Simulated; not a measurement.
# Static equation of state of C6BrNF4 (C2/c) (96 atoms)

The cell holds 96 atoms: 48 C, 8 Br, 8 N and 32 F. Cell: a = 14.817 Å, b = 6.080 Å, c = 19.596 Å, α = 90.0°, β = 101.5°, γ = 90.0°. It derives from C6BrNF4 (C2/c), repeated 1×1×1. The starting structure: C6BrNF4, space group C2/c, structure from the Crystallography Open Database, 1 x 1 x 1 conventional cells; every coordinate displaced by a Gaussian of 0.02 Å.

Calculated with an electronic-structure code: Kohn-Sham DFT, PBE, PAW (set soft_2), plane waves; cutoff 420 eV, k-mesh 1×3×1, fermi-dirac smearing of 0.025 eV. Cell and atoms were relaxed first, to V0 = 18.022 Å³ an atom at a residual P0 = 0.003 GPa. The cell was then scaled evenly, and the atoms were relaxed at each volume.

| volume (Å³/atom) | pressure (GPa) |
| --- | --- |
| 16.220 | 0.3323 |
| 16.941 | ? |
| 17.481 | 0.06280 |
| 18.562 | -0.04537 |
| 19.103 | -0.06411 |

Task: Fit the third-order Birch–Murnaghan equation to the rows given and interpolate to the withheld row.

**Working.**

Take the Eulerian strain f = ½[(V0/V)^(2/3) − 1] and the normalised pressure F = (P − P0) / [3f(1 + 2f)^(5/2)]. The third-order Birch–Murnaghan equation is then the line F = B0 + (3/2)B0(B′ − 4) f, so u = f and v = F.

| u = f | v = F (GPa) |
| --- | --- |
| 0.0363832 | 2.52748 |
| 0.0102569 | 1.83322 |
| -0.00975638 | 1.75242 |
| -0.0190507 | 1.30275 |

With n = 4: mean u = 0.00445823, mean v = 1.85397, Σ(u − ū)² = 0.0018076, Σ(u − ū)(v − v̄) = 0.035783. Slope b = 0.035783 / 0.0018076 = 19.797; intercept a = v̄ − b ū = 1.7657.

So B0 = a = 1.77 GPa and B′ = 4 + 2b/(3a) = 11.5. At the withheld volume f = 0.02106, F = a + b f = 2.183 GPa, and P = P0 + 3f(1 + 2f)^(5/2) F.

Prediction at 16.941: 0.1563 GPa. The run gave 0.1471 GPa, so the fit is high by 0.0092 GPa (6.3 % of the value).

B′ = 11 lies outside the range of 3 to 6 that is common for dense crystals. The series isn't one smooth equation of state: even a line fitted to all rows, the withheld one included, misses F by up to 10.9 %. B0 and B′ are then only the numbers of this fit, not moduli of the material. Among the rows given, the largest miss of the fit is at 16.220, by 0.0054 GPa (1.4 % of the range of the table).

Limits: Static cells at zero temperature; the cell shape is held. The program notes that the SCF threshold of these relaxations is loose for the stress.

Wall times in the study that this comes from, which may hold more runs than are used here (PBE, C6BrNF4, 96 atoms, k-mesh 1×3×1, cutoff 420 eV), all on 4 threads of Arm Neoverse V2, shared host:

| run | runs | wall time |
| --- | --- | --- |
| SCF and DOS | 1 | 93 s |
| relaxation of atoms | 5 | 3.4 to 5.2 min each |

[Hosts, paths, dates, database ids (printed as entryN), source tags and the programs' standing remarks are cut or masked in the printed files.]
